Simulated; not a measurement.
# ZnO (P6_3mc): V_O, q = +2, part 2 of 2

How does the lattice of ZnO (P6_3mc) respond to V_O at charge +2, and which states lie at the filling edge? The model is a cell of 72 host atoms with 1 O taken out.

Plane-wave PAW DFT, r2SCAN and PBEsol; relaxation and single points of a defect supercell at fixed charge in a uniform background.

So far: The starting structure; Relaxation, r2SCAN.

### Step 3. Levels and charges at this geometry

Level of this step: plane-wave PAW DFT, r2SCAN; single point of a charged defect supercell on the structure relaxed with r2SCAN; PAW set soft_1.

Defect states can disperse in a cell of this size, so the energy is taken again at a 2×2×2 shifted mesh, on the relaxed structure. This run also reports how far each state near the gap is spread.

The sampling is now a 2×2×2 shifted mesh.

qp2.point/input.yaml

```yaml
crystal:
  checkpoint: "../qp2.relax.run"
  host: checkpoint
total_charge: 2
basis:
  ecutwfc: 500
  xc_grid: 2
hamiltonian:
  xc: r2scan
  pseudopotentials: { kind: paw, paw: { folder: soft_1 } }
kpoints:
  mp_grid: { grid: [2, 2, 2], shift: [0.5, 0.5, 0.5] }
scf:
  occupations: { method: fermi_dirac, width: 0.01 }
  max_iter: 60
output:
  forces: true
  eigenvalues: true
  charged_corrections:
    epsilon: [5.3, 5.3, 5.34]
    static_epsilon: [10.07, 10.07, 10.93]
    defect_position: [0.555556, 0.444444, 0.439946]
  eigenstates: { localisation: true }
  populations: true
  band_densities: [{ bands: [v1, v1] }, { bands: [c1, c1] }]
  write_density: true
  write_potential: true
  volumetric_format: npy
checkpoint:
  read: "../qp2.relax.run"
  write: "../qp2.point.run"
  compress: false
  write_wavefunctions: false
  write_every: 100000
```

The run is started by

```sh
dft run input.yaml --threads 4 --pin off --max-ram 15073MiB --backend cpu --events-out ev --progress --plain --runs-dir out
```

Numbers of over 12 decimals in the logs are rounded to 6 here.

What it wrote:

```text
[...]
crystal.checkpoint: the structure is that of <dir>, a `relax` run, at its step 5: its result, under r2scan at a charge of 2 e; 71 atoms read, 0 with a starting moment; crystal.structure_sha256 for this input is
[...]
Crystal: 71 atoms, lattice volume = 850.248 Å³
Basis set: ecut = 500 eV, 21561 PW (Γ), exchange–correlation on 144×144×160 points (8 copies of the dense FFT grid, shifted against one another)
Bands: 391, of which v1, the nominal top of the filled ones, is band 320 counted from 1 (319 counted from 0)
Symmetry: 1 space group operations
[...]
k-points: 4 of 8 (time reversal used)
[...]
Stability of the state it starts from, as read at its close in the unpolarized treatment: not read negative (Ritz values of 1 − χ₀K, real part plus size of imaginary part, from 1.0 to 1.1, by its mixing steps under no symmetry)
[...]
SCF iter   8: F=-139663.214617 eV  HF=-139663.214617 eV  |F-HF|=3.70e-9  |Δ(HF+E_count)|=   9.66e-9  Δρ=1.02e-6  dr2=1.36e-8  dr2_τ=1.79e-10  ethr=1.56e-11  ⟨swp⟩=8.8  Hψ=9660  notcnv=0
SCF 1 converged in 8 iterations: F = -139663.214617 eV  dr2 = 1.36e-8
[...]
SCF converged after 8 iterations
Free energy (F): -139663.214617 eV
[...]
Internal energy: -139663.214617 eV  (E = F + TS)
E sigma→0 (E₀):  -139663.214617 eV
Fermi energy:    7.696239 eV
[...]
--- Forces (eV/Å), atoms counted from 1 ---
  atom   1  Zn    -0.01348742     0.00332869     0.01507841
  atom   2  Zn     0.00899500    -0.00819582     0.01005490
  atom   3  O      0.00313560     0.00276304    -0.00683024
  [... 23 atoms left out ...]
  atom  27  O     -0.00539141    -0.00563709    -0.00776135
  atom  28  O      0.01064822     0.00712838    -0.01249304
  [... 1 atom left out ...]
  atom  30  Zn     0.00459413    -0.00114583     0.01043240
  [... 2 atoms left out ...]
  atom  33  Zn     0.00484544     0.00037828    -0.01440059
  [... 1 atom left out ...]
  atom  35  O     -0.00877888     0.00351172    -0.00661029
  [... 1 atom left out ...]
  atom  37  Zn     0.00664052    -0.00498600     0.00006739
  [... 20 atoms left out ...]
  atom  58  O     -0.00195681     0.01032542    -0.00577814
  atom  59  O     -0.00399020    -0.01134311    -0.01372456
  [... 1 atom left out ...]
  atom  61  Zn     0.00735114    -0.00269728     0.00791378
  [... 10 atoms left out ...]
  max |Σ_I F_I| component: 2.43e-2 eV/Å
[...]
F Makov-Payne    = n/a  (the rows are of the electrons' constant alone; dft place-levels tells what screens the charge)
[...]
--- Band table (eV) ---
[...]
[... further k-points left out ...]
--- Löwdin populations: 71 sites ---
  site symbol       q [e]
     0     Zn     10.5042
     1     Zn     10.5090
     2      O      7.2955
  [... 23 atoms left out ...]
    26      O      7.2958
    27      O      7.2995
  [... 1 atom left out ...]
    29     Zn     10.5627
  [... 2 atoms left out ...]
    32     Zn     10.5555
  [... 1 atom left out ...]
    34      O      7.2996
  [... 1 atom left out ...]
    36     Zn     10.5626
  [... 20 atoms left out ...]
    57      O      7.2958
    58      O      7.2995
  [... 1 atom left out ...]
    60     Zn     10.5627
  [... 10 atoms left out ...]
  spilling = 0.009052 (of n_electrons = 640.000000)
--- Band densities, each state counted as filled ---
  window                                       electrons  max residual (eV)  cut levels
  bands: [v1, v1]                               2.000000             2.8e-9           0
  bands: [c1, c1]                               2.000000             1.6e-4           0
```

The job ended after 2.7 min (4 threads of Arm Neoverse V2, shared host; peak memory 7.2 GiB).

Under r2SCAN at a 2×2×2 shifted mesh the largest force component on this structure is 0.02 eV/Å.

From eigenstates.tsv, first k-point; energies on the run's zero. The participation number counts the atoms that a state is spread over, of 71; bands count from 0.

```tsv
spin	band	energy (eV)	occupation	participation	largest share on	share
both	314	6.374	2.00	47.7	O4	0.05
both	315	6.435	2.00	54.2	O15	0.04
both	316	6.450	2.00	53.2	O15	0.04
both	317	6.460	2.00	51.2	O31	0.05
both	318	6.590	2.00	52.9	O50	0.04
both	319	6.681	2.00	47.3	O23	0.04
both	320	9.047	0.00	27.5	Zn37	0.09
both	321	9.742	0.00	42.7	Zn61	0.07
both	322	10.221	0.00	54.4	Zn37	0.05
both	323	10.346	0.00	52.9	Zn33	0.05
both	324	10.903	0.00	55.9	Zn18	0.04
```

Under r2SCAN at the first k-point of a 2×2×2 shifted mesh, the highest filled state is spread over 47 of 71 atoms, and the lowest empty one, 2.37 eV above it, is spread over 27 of 71 atoms.

Valence electrons by atom (Löwdin), nearest atoms first, with the excess over far atoms of the same element, which can also hold differences between inequivalent host sites (the log counts sites from 0):

```tsv
atom	distance from the centre (Å)	electrons	excess
Zn30	2.37	10.563	0.048
Zn61	2.38	10.563	0.048
Zn37	2.39	10.563	0.048
Zn33	2.45	10.555	0.041
O35	3.21	7.300	-0.006
O28	3.21	7.299	-0.006
O59	3.22	7.299	-0.006
O27	3.22	7.296	-0.010
```

Smooth density of the highest filled band in the ac plane at fractional y = 0.444, through the centre, with atoms of Zn and O within 0.45 Å of it.

Values in units of 1e-2 Å⁻³, 13 rows by 16 columns, each cell a mean:
```
0.1 0.1 1.2 4.8 2.5 0.2 0.0 0.3 2.7 2.7 0.5 0.0 0.1 2.2 4.7 1.4
0.0 0.0 0.2 0.3 0.4 0.1 0.0 0.1 0.2 0.2 0.1 0.0 0.1 0.4 0.3 0.3
0.0 0.0 0.1 1.1 0.3 0.0 0.0 0.0 0.3 0.4 0.0 0.0 0.0 0.2 1.1 0.1
0.1 0.1 0.1 1.9 0.5 0.1 0.1 0.0 0.5 0.6 0.0 0.1 0.1 0.3 2.0 0.2
0.1 0.1 0.0 0.0 0.0 0.0 0.1 0.0 0.0 0.0 0.0 0.1 0.1 0.0 0.0 0.0
0.0 0.0 0.0 0.0 0.0 0.0 0.0 0.0 0.0 0.0 0.0 0.0 0.0 0.0 0.0 0.0
0.0 0.0 0.0 0.2 0.1 0.0 0.0 0.0 0.0 0.0 0.0 0.0 0.0 0.1 0.2 0.0
0.0 0.0 0.1 0.5 0.2 0.0 0.0 0.0 0.0 0.0 0.0 0.0 0.0 0.2 0.5 0.1
0.0 0.0 0.0 0.0 0.0 0.0 0.0 0.0 0.0 0.0 0.0 0.0 0.0 0.0 0.0 0.0
0.1 0.1 0.3 3.9 1.4 0.1 0.1 0.0 0.3 0.3 0.0 0.1 0.1 0.9 4.2 0.5
0.3 0.3 0.1 0.3 0.1 0.2 0.2 0.1 1.3 1.6 0.1 0.2 0.2 0.1 0.4 0.1
0.0 0.0 0.0 0.0 0.0 0.0 0.0 0.0 0.0 0.0 0.0 0.0 0.0 0.0 0.0 0.0
0.1 0.1 0.1 0.1 0.1 0.1 0.1 0.0 0.1 0.1 0.1 0.1 0.0 0.1 0.0 0.1
```
Columns run along a (9.7 Å), rows up along c (10.4 Å). Atoms in or near the plane, at fractional coordinates: Zn at (0.22, 0.25), O at (0.22, 0.44), Zn at (0.22, 0.75), O at (0.22, 0.94), Zn at (0.56, 0.20), Zn at (0.56, 0.76), O at (0.56, 0.95), Zn at (0.89, 0.25), O at (0.89, 0.44), Zn at (0.89, 0.75), O at (0.89, 0.94).

Smooth density of the lowest empty band in the ac plane at fractional y = 0.444, through the centre, with atoms of Zn and O within 0.45 Å of it.

Ten steps, logarithmic in the rise over the least value, from '_' (0.000 Å⁻³) to '@' (0.059 Å⁻³), each cell a mean:
```
........--**##++....::..__--**##++....::..__--**##++..
__....__--**%%**::__....__--**##++..__....__==####++..
......__..==++--____....__..==++--__......__::++++--..
..................::::::::....__..::::::::::..........
............::::----------::....::----::----::::::..::
..____....==++--::::::::::::--==::::::::::--::==++::..
________..--==::::..____....::::::..______..::--==::..
________..::--::..________::------..________::----::..
________..::--::::..__..::==++++==--..____..::::::::..
::::::::::::::::----====++********++++====----::::::::
--------::..__..--++****############****++==::..__..::
--====--::::==--::++**####%%%%%%%%######**==::==--..::
======--==**@@%%====**####%%%%%%%%%%####++::**@@%%++--
========++##@@@@++--++####%%%%%%%%####**==::##@@%%**==
------------++++::--++**############**++==..--++====--
--------::..____..--==++**########****++==::..____::--
::::::::::....::::----==++**********++==----::......::
..__......--++::::....::==++++++++==--....::::====::::
________..::--....______::==##@@**--..______..::--::..
________..........______..::**%%==::________..........
________..::::::....________::--..________..::::::....
................::::::::....____......::::::::........
::::::............::--::::..........::::::::..........
..::::....::--..__::--::....::--::..::--::..__::--::..
```
Columns run along a (9.7 Å), rows up along c (10.4 Å). Atoms in or near the plane, at fractional coordinates: Zn at (0.22, 0.25), O at (0.22, 0.44), Zn at (0.22, 0.75), O at (0.22, 0.94), Zn at (0.56, 0.20), Zn at (0.56, 0.76), O at (0.56, 0.95), Zn at (0.89, 0.25), O at (0.89, 0.44), Zn at (0.89, 0.75), O at (0.89, 0.94).

Electrostatic potential energy in the ac plane at fractional y = 0.444, through the centre, with atoms of Zn and O within 0.45 Å of it. With pseudopotentials it is smooth inside the atoms' cores, unlike the true potential.

Ten even steps from '0' (-52 eV) to '9' (11 eV), each cell a mean:
```
988973359989973259988974359
999973248999973249999973248
999996579999997689999996579
999998789999998789999998789
999962248999962147999963237
999830016999830016999840005
999841037999851027999951026
999986579999986679999986579
999999999999999999999999999
999999999999999999999999999
999999999999999999999999999
988998899999999999999998899
988984358999999999999974359
999973248999999999999963248
999996579999999999999996579
999998899999999999999998889
999963258999998889999973248
999840016999963248999840015
999840026999830016999840016
999985569999840016999985568
999999999999975468999999999
999999999999999999999999999
999999999999999999999999999
988998899988998799988998899
```
Columns run along a (9.7 Å; values clipped at the 3rd and 97th percentile), rows up along c (10.4 Å). Atoms in or near the plane, at fractional coordinates: Zn at (0.22, 0.25), O at (0.22, 0.44), Zn at (0.22, 0.75), O at (0.22, 0.94), Zn at (0.56, 0.20), Zn at (0.56, 0.76), O at (0.56, 0.95), Zn at (0.89, 0.25), O at (0.89, 0.44), Zn at (0.89, 0.75), O at (0.89, 0.94).

### Step 4. Single point on the relaxed structure, PBEsol

PBEsol on the same structure is run to see how far the result rests on the functional, though not on the errors that semilocal functionals share; the sampling changes too, to one point at (¼, ¼, ¼), so differences hold both changes. This run also reports how far each state near the gap is spread.

The sampling is now one point at (¼, ¼, ¼).

qp2.pbesol/input.yaml

```yaml
crystal:
  checkpoint: "../qp2.relax.run"
  host: checkpoint
total_charge: 2
basis:
  ecutwfc: 420
  xc_grid: 2
hamiltonian:
  xc: pbesol
  pseudopotentials: { kind: paw, paw: { folder: soft_1 }, xc_functional: pbe }
kpoints:
  mp_grid: { grid: [1, 1, 1], shift: [0.25, 0.25, 0.25] }
scf:
  occupations: { method: fermi_dirac, width: 0.01 }
  max_iter: 60
output:
  forces: true
  eigenvalues: true
  charged_corrections:
    epsilon: [5.3, 5.3, 5.34]
    static_epsilon: [10.07, 10.07, 10.93]
    defect_position: [0.555556, 0.444444, 0.439946]
  eigenstates: { localisation: true }
  populations: true
  band_densities: [{ bands: [v1, v1] }, { bands: [c1, c1] }]
  write_density: true
  write_potential: true
  volumetric_format: npy
checkpoint:
  write: "../qp2.pbesol.run"
  compress: false
  write_wavefunctions: false
  write_every: 100000
```

What it wrote:

```text
[...]
Crystal: 71 atoms, lattice volume = 850.248 Å³
Basis set: ecut = 420 eV, 16571 PW (Γ), exchange–correlation on 144×144×144 points (8 copies of the dense FFT grid, shifted against one another)
Bands: 391, of which v1, the nominal top of the filled ones, is band 320 counted from 1 (319 counted from 0)
Symmetry: 1 space group operations
[...]
k-points: 1
[...]
SCF iter   1: F=—  HF=-137793.278826 eV  |F-HF|=—  |Δ(HF+E_count)|=         —  Δρ=1.21e-1  dr2=6.80e1  ethr=3.10e-3  ⟨swp⟩=6.0  Hψ=1673  notcnv=0  defer=5
[...]
SCF iter  14: F=-137771.079572 eV  HF=-137771.079572 eV  |F-HF|=5.20e-8  |Δ(HF+E_count)|=   5.76e-8  Δρ=3.23e-6  dr2=5.94e-8  ethr=1.56e-11  ⟨swp⟩=17.0  Hψ=3657  notcnv=0
SCF 1 converged in 14 iterations: F = -137771.079572 eV  dr2 = 5.94e-8
[...]
SCF converged after 14 iterations
Free energy (F): -137771.079572 eV
[...]
[... 1 atom left out ...]
  atom  61  Zn     0.03355404     0.02154968     0.02835529
  [... 10 atoms left out ...]
  max |Σ_I F_I| component: 1.10e-4 eV/Å
[...]
--- Band table (eV) ---
[...]
--- Löwdin populations: 71 sites ---
  site symbol       q [e]
     0     Zn     10.5427
     1     Zn     10.5476
     2      O      7.2457
  [... 23 atoms left out ...]
    26      O      7.2444
    27      O      7.2484
  [... 1 atom left out ...]
    29     Zn     10.5987
  [... 2 atoms left out ...]
    32     Zn     10.5934
  [... 1 atom left out ...]
    34      O      7.2483
  [... 1 atom left out ...]
    36     Zn     10.6007
  [... 20 atoms left out ...]
    57      O      7.2446
    58      O      7.2481
  [... 1 atom left out ...]
    60     Zn     10.5988
  [... 10 atoms left out ...]
  spilling = 0.009734 (of n_electrons = 640.000000)
--- Band densities, each state counted as filled ---
  window                                       electrons  max residual (eV)  cut levels
  bands: [v1, v1]                               2.000000             1.2e-9           0
  bands: [c1, c1]                               2.000000             3.0e-4           0
[key lines of the parts left out:]
Fermi energy:    7.895927 eV
```

The job ended after 37 s (4 threads; peak memory 1.9 GiB; 2.4 min of CPU time).

Under PBEsol at one point at (¼, ¼, ¼) the largest force component on this structure is 0.05 eV/Å.

Under PBEsol at one point at (¼, ¼, ¼), the highest filled state is spread over 48 of 71 atoms, and the lowest empty one, 2.03 eV above it, is spread over 40 of 71 atoms.

Smooth density of the highest filled band in the ac plane at fractional y = 0.444, through the centre, with atoms of Zn and O within 0.45 Å of it.

Values in units of 1e-2 Å⁻³, 13 rows by 16 columns, each cell a mean:
```
0.1 0.1 1.7 5.6 3.3 0.3 0.0 0.5 3.4 3.3 0.6 0.0 0.2 2.6 4.7 1.7
0.0 0.0 0.4 0.5 0.5 0.1 0.0 0.1 0.3 0.2 0.1 0.0 0.1 0.5 0.4 0.3
0.0 0.0 0.0 1.0 0.5 0.0 0.0 0.0 0.3 0.5 0.0 0.0 0.0 0.1 1.1 0.2
0.0 0.1 0.2 1.9 0.4 0.0 0.0 0.0 0.6 0.6 0.0 0.1 0.1 0.4 1.8 0.1
0.0 0.1 0.0 0.0 0.0 0.0 0.0 0.0 0.0 0.0 0.0 0.1 0.1 0.0 0.0 0.0
0.0 0.0 0.0 0.0 0.0 0.0 0.0 0.0 0.0 0.0 0.0 0.0 0.0 0.0 0.0 0.0
0.0 0.0 0.1 0.2 0.1 0.0 0.0 0.0 0.0 0.0 0.0 0.0 0.0 0.1 0.2 0.1
0.0 0.0 0.1 0.6 0.2 0.0 0.0 0.0 0.0 0.0 0.0 0.0 0.0 0.2 0.5 0.1
0.0 0.0 0.0 0.0 0.0 0.0 0.0 0.0 0.0 0.0 0.0 0.0 0.0 0.0 0.0 0.0
0.0 0.1 0.2 3.2 1.2 0.1 0.0 0.0 0.2 0.3 0.0 0.1 0.1 0.7 3.7 0.5
0.1 0.3 0.1 0.4 0.0 0.0 0.1 0.1 1.1 1.3 0.1 0.2 0.2 0.2 0.3 0.0
0.0 0.0 0.0 0.0 0.0 0.0 0.0 0.0 0.0 0.0 0.0 0.0 0.0 0.0 0.0 0.0
0.1 0.1 0.1 0.1 0.1 0.0 0.0 0.1 0.1 0.1 0.1 0.1 0.1 0.1 0.1 0.1
```
Columns run along a (9.7 Å), rows up along c (10.4 Å). Atoms in or near the plane, at fractional coordinates: Zn at (0.22, 0.25), O at (0.22, 0.44), Zn at (0.22, 0.75), O at (0.22, 0.94), Zn at (0.56, 0.20), Zn at (0.56, 0.76), O at (0.56, 0.95), Zn at (0.89, 0.25), O at (0.89, 0.44), Zn at (0.89, 0.75), O at (0.89, 0.94).

From the caveats of place-levels on the r2SCAN run of this state at a 2×2×2 shifted mesh, each cut to its opening words:

- charge +2: it parts from the run at its places by a charge that spreads by about 2.2 Å along one vector (1.5 Å or more is wide), by its potential at epsilon [5.3, 5.3, [...]
- charge +2: its alignment with the host at atomic sites is doubtful: the mean over the far sites moves by -0.0588 eV from their farther parts to their nearer, more than [...]

### Step 5. Summary of results

| Item | Value |
| --- | --- |
| charge | +2 |
| total moment | none, the run has no spin polarisation |
| energy gained in the first finished relaxation of this state as set up | 2.48 eV, from the randomly displaced start |
| largest displacement from the ideal sites (r2SCAN) | 0.47 Å |
| atoms nearest to the centre (r2SCAN) | Zn 2.37, Zn 2.38, Zn 2.39, Zn 2.45, O 3.21, O 3.21, O 3.22, O 3.22, O 3.22, O 3.22, O 3.22, O 3.23, O 3.23, O 3.23 Å |
| highest filled state at the first k-point (r2SCAN, 2×2×2 shifted mesh) | spread over 47 of 71 atoms |
| lowest empty state at the first k-point (r2SCAN, 2×2×2 shifted mesh) | 2.37 eV above it, spread over 27 of 71 atoms |
| highest filled state at the first k-point (PBEsol, one point at (¼, ¼, ¼)) | spread over 48 of 71 atoms |
| lowest empty state at the first k-point (PBEsol, one point at (¼, ¼, ¼)) | 2.03 eV above it, spread over 40 of 71 atoms |

In words: At charge +2 the cell relaxes by 2.48 eV from its start (a figure that depends in part on that start) in its first finished relaxation; after the last one (r2SCAN) atoms stand up to 0.47 Å from the ideal sites; at the first k-point (r2SCAN, 2×2×2 shifted mesh) the highest filled state is spread over 47 of 71 atoms and the lowest empty one lies 2.37 eV above it. place-levels (r2SCAN) holds charge +2 at 0 μB, and puts (+2/+1) at 0.95 eV (no change of the lowest state) above the valence top, with a gap of 1.23 eV. The energy fell by 2.482 eV from the randomly displaced start; against the sites as typed, Zn33 ends farthest off, by 0.47 Å, once the mean shift is taken out. Against a neutral run at the same places, place-levels reads the difference in charge as wide (2.16 Å where it is widest against the cell, wide from 1.46 Å); the carrier so read can be that of either run. What this leaves open (r2SCAN results): r2SCAN makes the gap too small and tends to spread out bound carriers.

[Logs are printed without paths, hosts, clocks, repeated set-up lines and the standing remarks that a program may print on its own settings, such as how far it seeks lower states.]

[Hosts, paths, dates, database ids (printed as entryN), source tags and the programs' standing remarks are cut or masked in the printed files.]

[A defect's name tells the site on which it was built; relaxed atoms can leave that site.]

[For some hosts the program warned that the k-mesh of the response run may be too coarse for force constants and the static dielectric constant; such warnings are not shown here.]
